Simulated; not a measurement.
# BaThO3 (Pm-3m): band gap by G0W0 on LDA, part 2 of 2

Wanted: the gap of BaThO3 (Pm-3m) with a many-body correction, and the time that it takes.

LDA, then G0W0 on it, plane waves, PAW. Known limits of the many-body steps: finite bands, screening cutoff and k mesh; no spin-orbit coupling in G0W0.

So far. Step 2 (The LDA band structure): Over mesh and path the gap is 2.884 eV, direct, at k = Γ. Step 3 (The quasiparticle correction): Over 13 of 20 irreducible mesh points the G0W0 gap is 4.629 eV, direct, at k = Γ. The LDA gap of this run on the mesh is 2.862 eV. The two states that bound the G0W0 gap lie that far apart at the start, so the correction of the gap is 4.629 − 2.862 = +1.767 eV.

The database entry behind the starting cell is an old determination (1934), so it need not match the best structure at ambient conditions.

In doubt: masses and optical values from hybrid runs of this build are listed as unsure (in some of the runs), which bears on the screening that GW takes from such a start.

## (4) Spin-orbit coupling

This run has two-component orbitals with spin-orbit coupling.

This step: DFT, LDA with spin-orbit coupling, plane waves, PAW.

Input file input.yaml:

```yaml
crystal:
  lattice:
    - [4.48, 0.0, 0.0]
    - [0.0, 4.48, 0.0]
    - [0.0, 0.0, 4.48]
  atoms:
    - { symbol: Ba, position: [0.0, 0.0, 0.0] }
    - { symbol: Th, position: [0.5, 0.5, 0.5] }
    - { symbol: O, position: [0.5, 0.5, 0.0] }
    - { symbol: O, position: [0.0, 0.5, 0.5] }
    - { symbol: O, position: [0.5, 0.0, 0.5] }
kpoints:
  mp_grid: { grid: [6, 6, 6] }
  band_path:
    path: [[0.0, 0.0, 0.0], [0.0, 0.5, 0.0], [0.5, 0.5, 0.0], [0.5, 0.5, 0.5]]
    npoints: 1
hamiltonian:
  xc: lda
scf:
  occupations: { method: fixed }
  n_extra_bands: 10
magnetization:
  noncollinear: true
  spin_orbit: true
output:
  eigenvalues: true
```

Started as:

```
dft run input.yaml --threads 16 --pin off --max-ram 82944MiB --backend cuda --events-out ev --progress --plain --runs-dir out --devices 1 --max-vram 78GiB
```

Numbers of over 12 decimals in the logs are rounded to 6 here.

Output:

```text
[...]
GPUs: using 1 of 1 available (devices: 1).
[...]
non-collinear run that drives no moment, with spin-orbit: no starting moment large enough to seed its density (crystal.atoms[].spin), no starting occupations that ask for one, no magnetisation constraint and no magnetic field, so the semilocal B_xc is pinned to zero
concurrent solve slots: 10 of 16 are kept, ahead of what memory takes: no pass of the eigensolver takes more rounds on 10
[...]
GPU FFT provider: cuFFT
GPU libraries: cuBLAS 13.8.1, cuFFT 12.4.0, cuSOLVER 12.3.2
[...]
Crystal: 5 atoms, lattice volume = 89.915 Å³
Basis set: ecut = 420 eV, 1791 PW (Γ)
Bands: 50, of which v1, the nominal top of the filled ones, is band 40 counted from 1 (39 counted from 0)
Symmetry: 48 space group operations + 48 with time reversal
[...]
k-points: 20 of 216
Projection manifold: j_resolved (fully-relativistic pseudo-atomic orbitals)
[...]
GPU buffer pool allocated for 27000 grid points (all kernels)
[...]
SCF iter   1: F=—  HF=-20402.034044 eV  |F-HF|=—  |Δ(HF+E_count)|=         —  Δρ=6.48e-2  dr2=3.40e0  dr2_m=0.00e0 (ungated)  ethr=3.10e-3  |M|=0.00e0 ∫|m|=0.00e0 μB  |m|>n=0.0e0 m-floor=0.0e0 τ_xc=0.0e0  β_m=0.30  ⟨swp⟩=8.0  Hψ=2850  notcnv=0  defer=96
[...]
spin=Noncollinear: Resta preconditioning applied to the charge; magnetization (m_x, m_y, m_z) channels mix plain (no charge-response kernel on spin).
SCF iter   2: F=—  HF=-20401.411714 eV  |F-HF|=—  |Δ(HF+E_count)|=   6.22e-1  Δρ=3.03e-2  dr2=8.35e-1  dr2_m=0.00e0 (ungated)  ethr=3.10e-3  |M|=0.00e0 ∫|m|=0.00e0 μB  |m|>n=0.0e0 m-floor=0.0e0 τ_xc=0.0e0  β_m=0.39  ⟨swp⟩=4.9  Hψ=1091  notcnv=0  defer=88
[...]
SCF iter   8: F=-20401.198203 eV  HF=-20401.198203 eV  |F-HF|=9.43e-9  |Δ(HF+E_count)|=   6.47e-8  Δρ=5.02e-6  dr2=1.68e-8  dr2_m=0.00e0 (ungated)  ethr=2.50e-10  |M|=0.00e0 ∫|m|=0.00e0 μB  |m|>n=0.0e0 m-floor=0.0e0 τ_xc=0.0e0  ⟨swp⟩=19.1  Hψ=2930  notcnv=0
SCF 1 converged in 8 iterations: F = -20401.198203 eV  dr2 = 1.68e-8
[...]
NSCF: frozen V_eff on 4 k-points
SCF converged after 8 iterations
Magnetization: |M| = 0.0000 μB,  M = (+0.0000, +0.0000, +0.0000) μB
Absolute magnetization: 0.0000 μB (∫|m|)
  site 0: m = (+0.0000, +0.0000, +0.0000) μB, |m| = 0.0000 μB  (R = 1.31 Å)
  site 1: m = (+0.0000, +0.0000, +0.0000) μB, |m| = 0.0000 μB  (R = 0.92 Å)
  site 2: m = (+0.0000, +0.0000, +0.0000) μB, |m| = 0.0000 μB  (R = 0.92 Å)
  site 3: m = (+0.0000, +0.0000, +0.0000) μB, |m| = 0.0000 μB  (R = 0.92 Å)
  site 4: m = (+0.0000, +0.0000, +0.0000) μB, |m| = 0.0000 μB  (R = 0.92 Å)
Free energy (F): -20401.198203 eV
[...]
Internal energy: -20401.198203 eV  (E = F + TS)
E sigma→0 (E₀):  -20401.198203 eV
Fermi energy:    10.540563 eV
[...]
--- Band table (eV; the first three rows and the last of 20) ---
  k-point 0: bands = [... 36 lower, 10.5406, 10.5406, 10.5406, 10.5406, 12.8276, 12.8276, 12.8276, 12.8276, ... 6 higher]
  k-point 1: bands = [... 36 lower, 10.0384, 10.0384, 10.4537, 10.4537, 13.1559, 13.1559, 13.1721, 13.1721, ... 6 higher]
  k-point 2: bands = [... 36 lower, 9.4512, 9.4512, 10.3106, 10.3106, 13.7926, 13.7926, 13.8528, 13.8528, ... 6 higher]
  k-point 19: bands = [... 36 lower, 8.7735, 8.7735, 8.7735, 8.7735, 13.6033, 13.6033, 13.7764, 13.7764, ... 6 higher]
```

It took 2 s on 1 × NVIDIA GB200 (shared by 2 runs) with 16 threads of Arm Neoverse V2, shared host; peak memory 1.1 GiB; 5.9 s of CPU time.

This step gave:

```yaml
gap: 2.287 eV
valence_top_at: Γ
conduction_bottom_at: Γ
least_direct_gap: 2.287 eV
```

Over mesh and listed points the gap is 2.287 eV, direct, at k = Γ. LDA+SOC against LDA: 2.287 − 2.884 = −0.597 eV, with the same mesh, set of files (read in its fully relativistic form for the spin-orbit run) and cutoff, and both edges at the same k points. The spin-orbit run sees mesh and listed points alone, so its gap is an upper bound: the coupling can move an edge off these points, and the change over the zone, its sign included where it is small, is not known.

## (5) The runs together

Each gap is the least one over the points named; times are wall times on shared hosts, not benchmarks. A G0W0 time includes the run's own self-consistent start. Runs with listed points see these and the mesh alone, so an edge that moves elsewhere is missed. Rows marked * are further runs, not shown as steps, whose inputs differ from the G0W0 step on the same start in the columns given; solver thresholds can differ too.

```
    level   mesh       files, cutoff  bands summed, screening                            points  gap (eV)  valence top  conduction bottom  least direct gap (eV)     time
      LDA  6×6×6  soft_2 PAW, 420 eV                        -                     mesh and path     2.884            Γ                  Γ                  2.884    1.3 s
  LDA+SOC  6×6×6  soft_2 PAW, 420 eV                        -            mesh and listed points     2.287            Γ                  Γ                  2.287      2 s
G0W0@LDA*  6×6×6    hard PAW, 930 eV              322, 130 eV  13 of 20 irreducible mesh points     4.123            Γ                  Γ                  4.123     12 s
G0W0@LDA*  6×6×6    hard PAW, 930 eV              641, 210 eV  13 of 20 irreducible mesh points     4.354            Γ                  Γ                  4.354     26 s
G0W0@LDA*  6×6×6    hard PAW, 930 eV             1243, 330 eV  13 of 20 irreducible mesh points     4.532            Γ                  Γ                  4.532     83 s
 G0W0@LDA  6×6×6    hard PAW, 930 eV             2167, 480 eV  13 of 20 irreducible mesh points     4.629            Γ                  Γ                  4.629  5.3 min
G0W0@LDA*  8×8×8    hard PAW, 930 eV              322, 130 eV  19 of 35 irreducible mesh points     4.124            Γ                  Γ                  4.124     44 s
```

## (6) Results

```json
{
 "LDA gap over mesh and path": "2.884 eV, direct, at k = Γ",
 "G0W0@LDA gap over 13 of 20 irreducible mesh points": "4.629 eV, direct, at k = Γ",
 "LDA+SOC gap over mesh and listed points": "2.287 eV",
 "GW settings": "6×6×6 mesh, 2147 empty bands, screening to 480 eV, hard PAW files",
 "known limits": "finite bands, screening cutoff and k mesh; no spin-orbit coupling in G0W0"
}
```

**Reading.** Over 13 of 20 irreducible mesh points the G0W0 gap is 4.629 eV, direct, at k = Γ. The LDA gap of this run on the mesh is 2.862 eV. The two states that bound the G0W0 gap lie that far apart at the start, so the correction of the gap is 4.629 − 2.862 = +1.767 eV. The valence state moves by 9.047 − 10.021 = −0.974 eV and the conduction state by 13.676 − 12.884 = +0.792 eV, on the run's own scale; with 322 bands the edge states move by −0.338 and +0.923 eV, so the split between the edges depends on the bands and cutoff. Both edges that LDA shows over mesh and path lie at k points where levels were corrected. Levels at other points were not corrected, so a lower G0W0 gap elsewhere in the zone is not ruled out. From 322 bands and 130 eV to 2167 bands and 480 eV the gap moves by 4.629 − 4.123 = +0.506 eV (rung by rung 4.123, 4.354, 4.532, 4.629 eV); bands and screening cutoff rise together, so their parts are not told apart. A line in one over the bands through the two highest rungs gives 4.629 + (4.629 − 4.532) × 1243 / (2167 − 1243) = 4.759 eV, and through the pair below 4.532 + (4.532 − 4.354) × 641 / (1243 − 641) = 4.722 eV. The two differ by 0.037 eV, not under the 0.030 eV asked, so the law does not hold well over these rungs and the limit is not known. With the 8×8×8 mesh in place of the 6×6×6 mesh and all else as in the G0W0@LDA row with 322 bands, the gap differs by 4.124 − 4.123 = +0.001 eV, and that of the start by 2.862 − 2.862 = +0.000 eV. G0W0 on other starts in this series, not shown as steps and not all at these settings: 4.937 eV on HSE06 (6×6×6, hard PAW, 641 bands, 210 eV) and 5.153 eV on PBE0 (6×6×6, hard PAW, 641 bands, 210 eV). LDA+SOC against LDA: 2.287 − 2.884 = −0.597 eV, with the same mesh, set of files (read in its fully relativistic form for the spin-orbit run) and cutoff, and both edges at the same k points. The spin-orbit run sees mesh and listed points alone, so its gap is an upper bound: the coupling can move an edge off these points, and the change over the zone, its sign included where it is small, is not known. What spin-orbit coupling does to the G0W0 levels was not computed, so no sum with the G0W0 gap is formed. The G0W0 runs are scalar-relativistic. The cell holds Th; where the f levels lie against the gap was not analysed here. This is the ideal cubic cell; tilts or off-centring, which many perovskites show locally, are not in it. G0W0 is shown with one set of atomic data (hard PAW), so the error from the files is not known here.

[Paths, hosts, dates, memory and timing lines, banners, echoed tables and standing remarks are left out of the program output.]

[Logs are printed without paths, hosts, clocks, repeated set-up lines and the standing remarks that a program may print on its own settings, such as how far it seeks lower states.]

[Runs of the session that timed out or met a known fault of the program may be left out.]

[Cells called generated may have been cut or substituted from an entry of the Crystallography Open Database or the Materials Project.]

[Hosts, paths, dates, database ids (printed as entryN), source tags and the programs' standing remarks are cut or masked in the printed files.]

[Where an RPA ε∞ is given, it is that of the G0W0 mesh and is not shown converged in it. Names of k-points follow the symmetry that the program found, which can be lower than the space group named. Band edges on a path are those of the sampled points; other points can move an edge, and change direct to indirect where valleys lie close.]

[Hybrid gaps are those of their k-mesh and are not shown converged in it.]
